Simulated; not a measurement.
**AlN (P6_3mc): Cs_Al, q = +1**

Aim: the structure, spin and electronic states of Cs_Al in AlN (P6_3mc) with charge +1. The model is a cell of 72 host atoms with 1 Al taken out and 1 Cs put in.

Method: plane-wave PAW DFT, r2SCAN; relaxation and single points of a defect supercell at fixed charge in a uniform background.

**1. The starting structure**

The cell holds 72 atoms: 35 Al, 36 N and 1 Cs. Its edges and angles: a = 9.320 Å, b = 9.320 Å, c = 9.956 Å, α = 90.0°, β = 90.0°, γ = 120.0°. It derives from AlN (space group P6_3mc). Nearest the centre at fractional (0.444, 0.556, 0.500): Cs34 at 0.00 Å, N11 at 1.89 Å, N43 at 1.89 Å, N35 at 1.89 Å, N40 at 1.90 Å, Al9 at 3.07 Å, Al13 at 3.07 Å, Al41 at 3.07 Å. The cell carries charge +1.

As a file:

```xyz
72
Lattice="9.3196 0.0000 0.0000 -4.6598 8.0710 0.0000 0.0000 0.0000 9.9565" Properties=species:S:1:pos:R:3 pbc="T T T"
Al    1.5533    0.8968    2.4852
Al    0.0000    1.7936    4.9743
N     1.5533    0.8968    4.3848
N     0.0000    1.7936    1.8957
Al    1.5533    0.8968    7.4634
Al    0.0000    1.7936    9.9525
N     1.5533    0.8968    9.3631
N     0.0000    1.7936    6.8739
Al    0.0000    3.5871    2.4852
Al   -1.5533    4.4839    4.9743
N     0.0000    3.5871    4.3848
N    -1.5533    4.4839    1.8957
Al    0.0000    3.5871    7.4634
Al   -1.5533    4.4839    9.9525
N     0.0000    3.5871    9.3631
N    -1.5533    4.4839    6.8739
Al   -1.5533    6.2774    2.4852
Al   -3.1065    7.1742    4.9743
N    -1.5533    6.2774    4.3848
N    -3.1065    7.1742    1.8957
Al   -1.5533    6.2774    7.4634
Al   -3.1065    7.1742    9.9525
N    -1.5533    6.2774    9.3631
N    -3.1065    7.1742    6.8739
Al    4.6598    0.8968    2.4852
Al    3.1065    1.7936    4.9743
N     4.6598    0.8968    4.3848
N     3.1065    1.7936    1.8957
Al    4.6598    0.8968    7.4634
Al    3.1065    1.7936    9.9525
N     4.6598    0.8968    9.3631
N     3.1065    1.7936    6.8739
Al    3.1065    3.5871    2.4852
Cs    1.5533    4.4839    4.9743
N     3.1065    3.5871    4.3848
N     1.5533    4.4839    1.8957
Al    3.1065    3.5871    7.4634
Al    1.5533    4.4839    9.9525
N     3.1065    3.5871    9.3631
N     1.5533    4.4839    6.8739
Al    1.5533    6.2774    2.4852
Al    0.0000    7.1742    4.9743
N     1.5533    6.2774    4.3848
N     0.0000    7.1742    1.8957
Al    1.5533    6.2774    7.4634
Al    0.0000    7.1742    9.9525
N     1.5533    6.2774    9.3631
N     0.0000    7.1742    6.8739
Al    7.7663    0.8968    2.4852
Al    6.2130    1.7936    4.9743
N     7.7663    0.8968    4.3848
N     6.2130    1.7936    1.8957
Al    7.7663    0.8968    7.4634
Al    6.2130    1.7936    9.9525
N     7.7663    0.8968    9.3631
N     6.2130    1.7936    6.8739
Al    6.2130    3.5871    2.4852
Al    4.6598    4.4839    4.9743
N     6.2130    3.5871    4.3848
N     4.6598    4.4839    1.8957
Al    6.2130    3.5871    7.4634
Al    4.6598    4.4839    9.9525
N     6.2130    3.5871    9.3631
N     4.6598    4.4839    6.8739
Al    4.6598    6.2774    2.4852
Al    3.1065    7.1742    4.9743
N     4.6598    6.2774    4.3848
N     3.1065    7.1742    1.8957
Al    4.6598    6.2774    7.4634
Al    3.1065    7.1742    9.9525
N     4.6598    6.2774    9.3631
N     3.1065    7.1742    6.8739
```

The host's dielectric constants go in as inputs: (4.49, 4.49, 4.72) for the electrons alone, (8.15, 8.15, 9.65) with the ions, computed on the host (DFPT, PBEsol, on the r2SCAN cell), and a cell off the functional's own equilibrium shifts the ionic part.

The cell's shortest repeat is 9.3 Å.

Spin is on, and the cell's moment is fixed at 1 μB.

**2. Relaxation, r2SCAN**

Each atom starts 0.05 Å or so off its site in a random direction: a symmetric start keeps its symmetry, and would miss off-centre moves and Jahn–Teller distortions. Forces are taken at one point at (¼, ¼, ¼). The cell holds 1 electron fewer than the neutral one, with a uniform background that keeps it neutral on the whole. The electron count is odd, so at least one spin is unpaired; this run locks the moment at 1 μB.

qp1_M1.relax/input.yaml

```yaml
crystal:
  lattice:
    - [3.10652185, 3.0e-08, 0.0]
    - [-1.55326095, 2.69032682, 0.0]
    - [0.0, 0.0, 4.97823886]
  atoms:
    - { symbol: Al, position: [0.66666667, 0.33333333, 0.49920333] }
    - { symbol: Al, position: [0.33333333, 0.66666667, 0.99920333] }
    - { symbol: "N", position: [0.66666667, 0.33333333, 0.88079667] }
    - { symbol: "N", position: [0.33333333, 0.66666667, 0.38079667] }
  supercell: [3, 3, 2]
  defects: [{ substitution: { at: 33, symbol: Cs } }]
total_charge: 1
basis:
  ecutwfc: 500
  xc_grid: 2
hamiltonian:
  xc: r2scan
  pseudopotentials: { kind: paw, paw: { folder: soft_1 } }
kpoints:
  mp_grid: { grid: [1, 1, 1], shift: [0.25, 0.25, 0.25] }
magnetization:
  spin_polarized: true
  initial_magnetization: 1
  spin_locking: { lock_magnetization: hard }
scf:
  occupations: { method: fixed }
  max_iter: 80
output:
  forces: true
  charged_corrections: { epsilon: [4.49, 4.49, 4.72], static_epsilon: [8.15, 8.15, 9.65] }
relax:
  f_tol: 0.02
  max_steps: 80
  random_displacement: { amplitude: 0.05, seed: 8893 }
checkpoint:
  write: "../qp1_M1.relax.run"
  compress: false
  write_wavefunctions: true
  write_every: 100000
```

Command:

```console
dft run input.yaml --threads 4 --pin off --max-ram 15073MiB --backend cpu --events-out ev --progress --plain --runs-dir out
```

Numbers of over 12 decimals in the logs are rounded to 6 here.

Log:

```text
[... repeated set-up lines and file paths are left out, and long positions are rounded to six places ...]
Warning: This run holds its total moment fixed (magnetization.spin_locking.lock_magnetization: hard) and mixes its density by anderson or broyden (scf.mixing.algorithm, typed or taken by auto). [...]
Engine: dft, aarch64-unknown-linux-gnu
Pseudopotentials: kind: paw
Pseudopotential: Al, paw, valence charge 3, recommended cutoff 500 eV (meta_gga), soft_1/Al.paw
Pseudopotential: N, paw, valence charge 5, recommended cutoff 500 eV (meta_gga), soft_1/N.paw
Pseudopotential: Cs, paw, valence charge 9, recommended cutoff 500 eV (meta_gga), soft_1/Cs.paw
Functional definition: r2SCAN
  parameter k0 = 0.174
  parameter k1 = 0.065
  parameter a1 = 4.9479
  exchange = r2scan_x(k0 = k0, k1 = k1, a1 = a1)
  correlation = r2scan_c
Crystal: 72 atoms, lattice volume = 748.907 Å³
Basis set: ecut = 500 eV, 18913 PW (Γ), exchange–correlation on 144×144×150 points (8 copies of the dense FFT grid, shifted against one another)
Bands: 219, of which v1, the nominal top of the filled ones, is band 147 counted from 1 (146 counted from 0)
Symmetry: 1 space group operations
k-points: 1
Non-local potential: Al, projectors of the file, l = 0: 2, l = 1: 2, l = 2: 1
Non-local potential: N, projectors of the file, l = 0: 2, l = 1: 2, l = 2: 1
Non-local potential: Cs, projectors of the file, l = 0: 3, l = 1: 2, l = 2: 2, l = 3: 2
PAW form: soft (Blöchl's): semilocal exchange-correlation on the pseudo side does not see the compensation charge
PAW frozen core: Al, regenerated for the run's functional (the file was generated under x = pbe(κ = 0.804, μ = 0.219515), c = pbe(β = 0.066725))
PAW frozen core: N, regenerated for the run's functional (the file was generated under x = pbe(κ = 0.804, μ = 0.219515), c = pbe(β = 0.066725))
PAW frozen core: Cs, regenerated for the run's functional (the file was generated under x = pbe(κ = 0.804, μ = 0.219515), c = pbe(β = 0.066725))
PAW one-centre angular grid: Al, 302 points (default); XC on 160 Gauss nodes
PAW one-centre angular grid: N, 302 points (default); XC on 160 Gauss nodes
PAW one-centre angular grid: Cs, 302 points (default); XC on 160 Gauss nodes
Initial density: superposition of atomic densities (chi_scale 0.1, normalization cell, long waves kept (reshape's long-wave potential 0.16 eV rms))
Starting moments: Σ|m| = 1 μB on 72 of 72 sites
Initial wavefunctions: pseudopotential atomic-orbital guess
Functional: x = r2scan, c = r2scan; τ floored in thin density (d = 2e-4 eV/Å³)
SCF iter   1: F=—  HF=-38597.189655 eV  |F-HF|=—  |Δ(HF+E_count)|=         —  Δρ=6.94e-2 (↑6.94e-2 ↓6.88e-2)  dr2=1.76e2  dr2_τ=5.04e0  dr2_m=1.79e-1  M=1.000 μB ∫|m|=1.020 μB  β_m=1.20  ethr=3.10e-3  ⟨swp⟩=5.0  Hψ=1504  notcnv=0  defer=140
preconditioner: auto → Resta (q_TF=auto, 2.333 Å⁻¹)  ε∞=3.3  [insulator: Δε(μ)=0.077 eV  Ē_g=15.205 eV  n_scr=156 (ndim 8)  ℏωp=23.1 eV  f_vac=0.000  ε∞_Penn≈3.3]
spin=Collinear: Resta preconditioning applied to the charge; magnetization (m = ρ↑ − ρ↓) channel mixes plain (no charge-response kernel on spin).
SCF iter   2: F=—  HF=-38561.997635 eV  |F-HF|=—  |Δ(HF+E_count)|=    3.52e1  Δρ=3.55e-2 (↑3.55e-2 ↓3.55e-2)  dr2=4.81e1  dr2_τ=3.93e-1  dr2_m=5.77e-3  M=1.000 μB ∫|m|=1.165 μB  β_m=1.20  ethr=3.10e-3  ⟨swp⟩=3.0  Hψ=759  notcnv=0  defer=141  κ⁻¹=1.0e0(r=1)
SCF iter   3: F=—  HF=-38556.645562 eV  |F-HF|=—  |Δ(HF+E_count)|=    5.35e0  Δρ=1.77e-2 (↑1.77e-2 ↓1.75e-2)  dr2=6.05e0  dr2_τ=6.11e-2  dr2_m=2.00e-2  M=1.000 μB ∫|m|=1.509 μB  β_m=1.20  ethr=3.10e-3  ⟨swp⟩=3.0  Hψ=690  notcnv=0  defer=139  κ⁻¹=6.3e-2(r=2)
SCF iter   4: F=—  HF=-38557.336375 eV  |F-HF|=—  |Δ(HF+E_count)|=   6.91e-1  Δρ=1.24e-2 (↑1.24e-2 ↓1.18e-2)  dr2=2.17e0  dr2_τ=3.23e-2  dr2_m=3.43e-2  M=1.000 μB ∫|m|=2.025 μB  β_m=1.20  ethr=2.06e-3  ⟨swp⟩=2.0  Hψ=460  notcnv=0  defer=141  κ⁻¹=7.0e-3(r=3)
SCF iter   5: F=—  HF=-38557.406933 eV  |F-HF|=—  |Δ(HF+E_count)|=   7.06e-2  Δρ=4.30e-3 (↑4.14e-3 ↓4.30e-3)  dr2=1.98e-1  dr2_τ=4.58e-3  dr2_m=5.64e-2  M=1.000 μB ∫|m|=2.441 μB  β_m=1.20  ethr=7.40e-4  ⟨swp⟩=4.5  Hψ=608  notcnv=0  defer=141  κ⁻¹=1.7e-3(r=4)
SCF iter   6: F=—  HF=-38557.546473 eV  |F-HF|=—  |Δ(HF+E_count)|=   1.40e-1  Δρ=1.74e-3 (↑1.53e-3 ↓1.74e-3)  dr2=5.06e-2  dr2_τ=1.05e-3  dr2_m=2.63e-3  M=1.000 μB ∫|m|=2.294 μB  β_m=1.20  ethr=6.77e-5  ⟨swp⟩=3.0  Hψ=754  notcnv=0  defer=141  κ⁻¹=1.3e-3(r=5)
SCF iter   7: F=—  HF=-38557.564689 eV  |F-HF|=—  |Δ(HF+E_count)|=   1.82e-2  Δρ=6.92e-4 (↑6.70e-4 ↓6.92e-4)  dr2=8.97e-3  dr2_τ=1.74e-4  dr2_m=1.14e-4  M=1.000 μB ∫|m|=2.235 μB  β_m=1.20  ethr=1.73e-5  ⟨swp⟩=3.0  Hψ=603  notcnv=0  defer=141  κ⁻¹=1.2e-4(r=6)
SCF iter   8: F=—  HF=-38557.566084 eV  |F-HF|=—  |Δ(HF+E_count)|=   1.39e-3  Δρ=4.08e-4 (↑3.99e-4 ↓4.08e-4)  dr2=2.76e-3  dr2_τ=4.57e-5  dr2_m=6.52e-5  M=1.000 μB ∫|m|=2.224 μB  β_m=1.20  ethr=3.06e-6  ⟨swp⟩=2.0  Hψ=735  notcnv=0  defer=141  κ⁻¹=1.4e-5(r=7)
SCF iter   9: F=—  HF=-38557.566703 eV  |F-HF|=—  |Δ(HF+E_count)|=   6.19e-4  Δρ=1.99e-4 (↑1.92e-4 ↓1.99e-4)  dr2=6.68e-4  dr2_τ=1.04e-5  dr2_m=1.27e-5  M=1.000 μB ∫|m|=2.225 μB  β_m=1.20  ethr=9.43e-7  ⟨swp⟩=2.0  Hψ=599  notcnv=0  defer=141  κ⁻¹=3.9e-6(r=8)
SCF iter  10: F=—  HF=-38557.566893 eV  |F-HF|=—  |Δ(HF+E_count)|=   1.90e-4  Δρ=7.97e-5 (↑7.97e-5 ↓7.23e-5)  dr2=1.33e-4  dr2_τ=1.29e-6  dr2_m=2.74e-6  M=1.000 μB ∫|m|=2.226 μB  β_m=1.20  ethr=2.28e-7  ⟨swp⟩=2.0  Hψ=596  notcnv=0  defer=141  κ⁻¹=2.6e-6(r=8)
SCF iter  11: F=—  HF=-38557.566932 eV  |F-HF|=—  |Δ(HF+E_count)|=   3.95e-5  Δρ=3.39e-5 (↑3.39e-5 ↓3.39e-5)  dr2=2.33e-5  dr2_τ=3.15e-7  dr2_m=1.51e-6  M=1.000 μB ∫|m|=2.226 μB  β_m=1.20  ethr=4.54e-8  ⟨swp⟩=2.0  Hψ=595  notcnv=0  defer=141  κ⁻¹=6.0e-6(r=8)
SCF iter  12: F=—  HF=-38557.566942 eV  |F-HF|=—  |Δ(HF+E_count)|=   9.45e-6  Δρ=1.76e-5 (↑1.76e-5 ↓1.65e-5)  dr2=5.72e-6  dr2_τ=9.44e-8  dr2_m=3.48e-7  M=1.000 μB ∫|m|=2.227 μB  β_m=1.20  ethr=3.41e-9  ⟨swp⟩=4.0  Hψ=1142  notcnv=0  κ⁻¹=2.4e-6(r=8)
SCF iter  13: F=-38557.566942 eV  HF=-38557.566942 eV  |F-HF|=1.26e-7  |Δ(HF+E_count)|=   4.88e-7  Δρ=8.79e-6 (↑8.79e-6 ↓7.85e-6)  dr2=1.32e-6  dr2_τ=2.25e-8  dr2_m=2.84e-8  M=1.000 μB ∫|m|=2.227 μB  ethr=1.95e-9  ⟨swp⟩=4.0  Hψ=1036  notcnv=0
SCF 1 converged in 13 iterations: F = -38557.566942 eV  dr2 = 1.32e-6
  greatest PAW one-centre occupation: 0.952 electrons in one spin orbital (limit 2), on the Cs atom at site 33 (counted from 0), in its partial waves of l = 0
[...]
SCF iter   2: F=—  HF=-38568.202930 eV  |F-HF|=—  |Δ(HF+E_count)|=   8.32e-5  Δρ=9.95e-5 (↑9.81e-5 ↓9.95e-5)  dr2=3.24e-4  dr2_τ=8.12e-7  dr2_m=7.02e-7  M=1.000 μB ∫|m|=2.963 μB  β_m=1.20  ethr=2.00e-7  ⟨swp⟩=2.0  Hψ=733  notcnv=0  defer=134  κ⁻¹=1.0e0(r=1)
SCF iter   3: F=—  HF=-38568.202855 eV  |F-HF|=—  |Δ(HF+E_count)|=   7.46e-5  Δρ=5.78e-5 (↑5.78e-5 ↓5.77e-5)  dr2=1.05e-4  dr2_τ=4.24e-7  dr2_m=2.03e-7  M=1.000 μB ∫|m|=2.963 μB  β_m=1.20  ethr=1.11e-7  ⟨swp⟩=1.5  Hψ=424  notcnv=0  defer=132  κ⁻¹=9.8e-2(r=2)
SCF iter   4: F=—  HF=-38568.202832 eV  |F-HF|=—  |Δ(HF+E_count)|=   2.30e-5  Δρ=1.89e-5 (↑1.89e-5 ↓1.77e-5)  dr2=5.56e-6  dr2_τ=6.31e-8  dr2_m=9.87e-8  M=1.000 μB ∫|m|=2.963 μB  β_m=1.20  ethr=3.58e-8  ⟨swp⟩=2.0  Hψ=540  notcnv=0  defer=132  κ⁻¹=4.4e-3(r=3)
SCF iter   5: F=—  HF=-38568.202308 eV  |F-HF|=—  |Δ(HF+E_count)|=   5.24e-4  Δρ=1.10e-5 (↑1.10e-5 ↓1.10e-5)  dr2=1.92e-6  dr2_τ=1.96e-8  dr2_m=2.00e-8  M=1.000 μB ∫|m|=2.963 μB  β_m=1.20  ethr=1.90e-9  ⟨swp⟩=2.5  Hψ=596  notcnv=0  defer=132  κ⁻¹=1.8e-3(r=4)
SCF iter   6: F=—  HF=-38568.202309 eV  |F-HF|=—  |Δ(HF+E_count)|=   4.46e-7  Δρ=4.27e-6 (↑4.07e-6 ↓4.27e-6)  dr2=2.82e-7  dr2_τ=3.62e-9  dr2_m=5.22e-9  M=1.000 μB ∫|m|=2.963 μB  β_m=1.20  ethr=6.54e-10  ⟨swp⟩=2.0  Hψ=577  notcnv=0  defer=132  κ⁻¹=2.1e-4(r=5)
SCF iter   7: F=-38568.202309 eV  HF=-38568.202309 eV  |F-HF|=2.17e-8  |Δ(HF+E_count)|=   1.16e-7  Δρ=1.23e-6 (↑1.23e-6 ↓1.17e-6)  dr2=2.05e-8  dr2_τ=4.16e-10  dr2_m=6.02e-10  M=1.000 μB ∫|m|=2.963 μB  ethr=3.41e-11  ⟨swp⟩=3.0  Hψ=1032  notcnv=0
SCF 9 converged in 7 iterations: F = -38568.202309 eV  dr2 = 2.05e-8
relax step   9: F+E_penalty+E_count = -38568.20230870 eV  Δ(F+E_penalty+E_count) = -7.126e-4 eV  max|allowed force component| = 5.739e-3 eV/Å  Δτ_max = 0.0037 Å  (7 SCF iters, accepted)
NSCF: frozen V_eff on 1 k-points
the band table was solved once a step of the walk had ended and its energy, with any forces and stress, was formed, with the checks that follow a solve (2410 applications of the Hamiltonian). They found nothing against the state; [...]
iter 1 solved again at ethr=7.02e-12 eV; its pass at ethr=3.10e-3 eV (dr2=2.06e-8 eV) is discarded
SCF iter   1: F=—  HF=-38568.202309 eV  |F-HF|=—  |Δ(HF+E_count)|=         —  Δρ=1.23e-6 (↑1.23e-6 ↓1.17e-6)  dr2=2.05e-8  dr2_τ=4.15e-10  dr2_m=6.00e-10  M=1.000 μB ∫|m|=2.963 μB  β_m=1.20  ethr=7.02e-12  ⟨swp⟩=1.0  Hψ=1216  notcnv=0
SCF iter   2: F=-38568.202309 eV  HF=-38568.202309 eV  |F-HF|=1.27e-8  |Δ(HF+E_count)|=   1.21e-8  Δρ=8.71e-7 (↑8.64e-7 ↓8.71e-7)  dr2=1.12e-8  dr2_τ=1.73e-10  dr2_m=1.92e-11  M=1.000 μB ∫|m|=2.963 μB  ethr=7.01e-12  ⟨swp⟩=2.0  Hψ=739  notcnv=0
SCF 10 converged in 2 iterations: F = -38568.202309 eV  dr2 = 1.12e-8
NSCF: frozen V_eff on 1 k-points
the band table was solved once a step of the walk had ended and its energy, with any forces and stress, was formed, with the checks that follow a solve (1576 applications of the Hamiltonian). They found nothing against the state; [...]
SCF converged after 2 iterations
Stability not checked: this state was not tested for a lower state beside it, because the mixer in use, unlike msr1, does not test its closes by its own steps (another_mixer; see scf.mixing.algorithm and scf.lower_state_search)
Magnetization: 1.0000 μB (147.0000 up, 146.0000 down)
Absolute magnetization: 2.9656 μB (∫|ρ↑−ρ↓|, with the PAW one-centre terms)
Spin contamination: 0.9718 ħ² per cell (⟨S²⟩ above its minimum at these occupations)
Per-site moments (μB) at R_I (Å): [(4.162151541068383e-5, 0.769909), (-0.00125603, 0.761464), (0.00048954, 0.773106), [... 69 left out ...]
Free energy (F): -38568.202309 eV
Harris-Foulkes:  -38568.202309 eV  (|F-HF|=1.27e-8)
Internal energy: -38568.202309 eV  (E = F + TS)
E sigma→0 (E₀):  -38568.202309 eV
Fermi energy:    7.995340 (↑ 7.995340, ↓ 7.987263) eV
--- Per-component energies (eV) ---
  E_band       = 466.663193
  E_kinetic    = 5812.551641
  E_local      = -7575.657972  (includes V_loc(G=0)·N_el)
  E_nonlocal   = 1590.528694
  E_hartree    = 2829.264192
  E_xc         = -3599.397088
  E_vxc        = -4360.580152  (∫ρ·V_xc dr)
  E_paw        = -26392.765497  (= ΣΔE_a)
  E_vpaw       = -889.570340  (= ΣTr[D̂ρ^β])
  E_aug_tail   = 0.000335  (compensation charges beyond the density's cutoff)
  E_vtau       = 230.862486  (kinetic-family band-sum trace: ∫τ·v_τ [+ j·A + Jᵃ·Aᵃ] dr)
  E_ewald      = -11229.608378
  E_core_change = -3.118236  (= ΣΔE_core)
  E_smearing   = -0.000000  (= −TS)
  E_closure    = 0.000000  (closes the sum)
  E_deformation_potential = 17.741588  (in the stress; not in F)
  Σ components = -38568.202309   (vs F -38568.202309, Δ=0.00e0)
--- Forces (eV/Å), atoms counted from 1 ---
  atom   1  Al    -0.00160102    -0.00034646     0.00031551
  atom   2  Al     0.00126719     0.00008865    -0.00066659
  [... 6 atoms left out ...]
  atom   9  Al    -0.00310452     0.00007868    -0.00334436
  [... 1 atom left out ...]
  atom  11  N     -0.00023106    -0.00071588     0.00340177
  [... 1 atom left out ...]
  atom  13  Al     0.00105565     0.00065498    -0.00107131
  [... 20 atoms left out ...]
  atom  34  Cs     0.00160136    -0.00279224    -0.00617302
  atom  35  N      0.00050833    -0.00112516     0.00225501
  [... 1 atom left out ...]
  atom  37  Al    -0.00131833    -0.00083465    -0.00017828
  [... 2 atoms left out ...]
  atom  40  N     -0.00345257     0.00088768     0.00146495
  atom  41  Al    -0.00276518     0.00045692    -0.00464564
  [... 1 atom left out ...]
  atom  43  N      0.00016133     0.00084873     0.00332886
  [... 1 atom left out ...]
  atom  45  Al    -0.00120595    -0.00196010     0.00146600
  [... 27 atoms left out ...]
  max |Σ_I F_I| component: 3.13e-2 eV/Å
--- Charged-cell corrections in eV (Makov–Payne, q = +1.000 e, ε = [8.150, 8.150, 9.650]) ---
  F (periodic)     = -38568.202309  (uncorrected; the corrections below are reported, never added to it)
  E_corr1          = +0.262777  (monopole, q²α_M/2ε̄L, of the cell on which ε is isotropic)
  F Makov-Payne    = -38567.939531  (F + E_corr1; no measured alignment; for a localised charge, not one spread in a band: unchecked)
  no potential alignment in this run, which stands beside a crystal: run the host's input off dft write-host-input, and read the two finished runs by dft place-levels (neither reads a slab, a wire or a sheet, whose cell leaves a vacuum)
--- Band table (eV) ---
  k-point 0 ↑: bands = ["-13.8026", "-8.6584", "-8.3289", "-8.1821", [... 211 left out ...] "18.2796", "18.3166", "18.4150", "18.5531"]
  k-point 0 ↓: bands = ["-13.6928", "-8.5149", "-8.3332", "-8.1139", [... 211 left out ...] "18.2894", "18.3273", "18.4214", "18.5861"]
--- Relaxed structure (9 steps of the walk, 9 accepted, 0 SCFs on fresh bases) ---
  F+E_penalty+E_count = -38568.20230870 eV   max|allowed force component| = 5.739e-3 eV/Å
  atoms:
    - { symbol: Al, position: [0.222047, 0.110155, 0.249255] }
    - { symbol: Al, position: [0.103783, 0.212891, 0.502068] }
    [... 6 atoms left out ...]
    - { symbol: Al, position: [0.217331, 0.441739, 0.229637] }
    [... 1 atom left out ...]
    - { symbol: N, position: [0.166552, 0.416655, 0.418992] }
    [... 1 atom left out ...]
    - { symbol: Al, position: [0.215928, 0.441073, 0.766815] }
    [... 20 atoms left out ...]
    - { symbol: Cs, position: [0.443729, 0.556402, 0.506627] }
    - { symbol: N, position: [0.582836, 0.417429, 0.419395] }
    [... 1 atom left out ...]
    - { symbol: Al, position: [0.559001, 0.441231, 0.766681] }
    [... 2 atoms left out ...]
    - { symbol: N, position: [0.444789, 0.555361, 0.763401] }
    - { symbol: Al, position: [0.558450, 0.782846, 0.229670] }
    [... 1 atom left out ...]
    - { symbol: N, position: [0.583528, 0.833519, 0.418973] }
    [... 1 atom left out ...]
    - { symbol: Al, position: [0.559099, 0.784242, 0.766761] }
    [... 27 atoms left out ...]
```

Run time: 4.7 min. Hardware: 4 threads of Arm Neoverse V1, shared host; peak memory 2.7 GiB; 18 min of CPU time.

Relaxation path:

| step | energy less that of the first step (eV) | largest force component (eV/Å) |
| --- | --- | --- |
| 1 | 0.0000 | 9.6455 |
| 2 | -6.7801 | 4.8080 |
| 3 | -9.5822 | 1.9170 |
| 4 | -10.4154 | 0.8857 |
| 5 | -10.5531 | 0.5728 |
| 6 | -10.6180 | 0.3010 |
| 7 | -10.6337 | 0.0620 |
| 8 | -10.6347 | 0.0513 |
| 9 | -10.6354 | 0.0057 |

The atoms that moved most (Å, from the sites as typed, ahead of the random displacement, the mean shift of all atoms taken out):

| atom | dx | dy | dz | length |
| --- | --- | --- | --- | --- |
| N40 | 0.002 | -0.002 | 0.721 | 0.721 |
| N11 | -0.391 | -0.224 | -0.219 | 0.501 |
| N43 | -0.001 | 0.450 | -0.219 | 0.500 |
| N35 | 0.378 | -0.218 | -0.215 | 0.486 |
| Al38 | 0.000 | 0.000 | -0.218 | 0.218 |
| Al9 | -0.035 | -0.022 | -0.205 | 0.209 |
| Al41 | 0.001 | 0.041 | -0.204 | 0.208 |
| Al33 | 0.035 | -0.020 | -0.203 | 0.207 |

The largest force component ends at 0.0057 eV/Å, within the tolerance of 0.02 eV/Å. The energy fell by 10.64 eV, counted from the randomly displaced start.

Neighbours of Cs34 at the end:

| atom | distance (Å) |
| --- | --- |
| N43 | 2.401 |
| N11 | 2.401 |
| N35 | 2.407 |
| N40 | 2.557 |
| N36 | 3.160 |
| Al10 | 3.175 |
| Al42 | 3.175 |
| Al45 | 3.176 |
| Al13 | 3.177 |
| Al2 | 3.185 |
| Al66 | 3.186 |
| Al37 | 3.188 |
| Al26 | 3.195 |
| Al58 | 3.196 |

(Part 1 of 2 ends here.)

[Logs are printed without paths, hosts, clocks, repeated set-up lines and the standing remarks that a program may print on its own settings, such as how far it seeks lower states.]

[Hosts, paths, dates, database ids (printed as entryN), source tags and the programs' standing remarks are cut or masked in the printed files.]

[A defect's name tells the site on which it was built; relaxed atoms can leave that site.]

[For some hosts the program warned that the k-mesh of the response run may be too coarse for force constants and the static dielectric constant; such warnings are not shown here.]
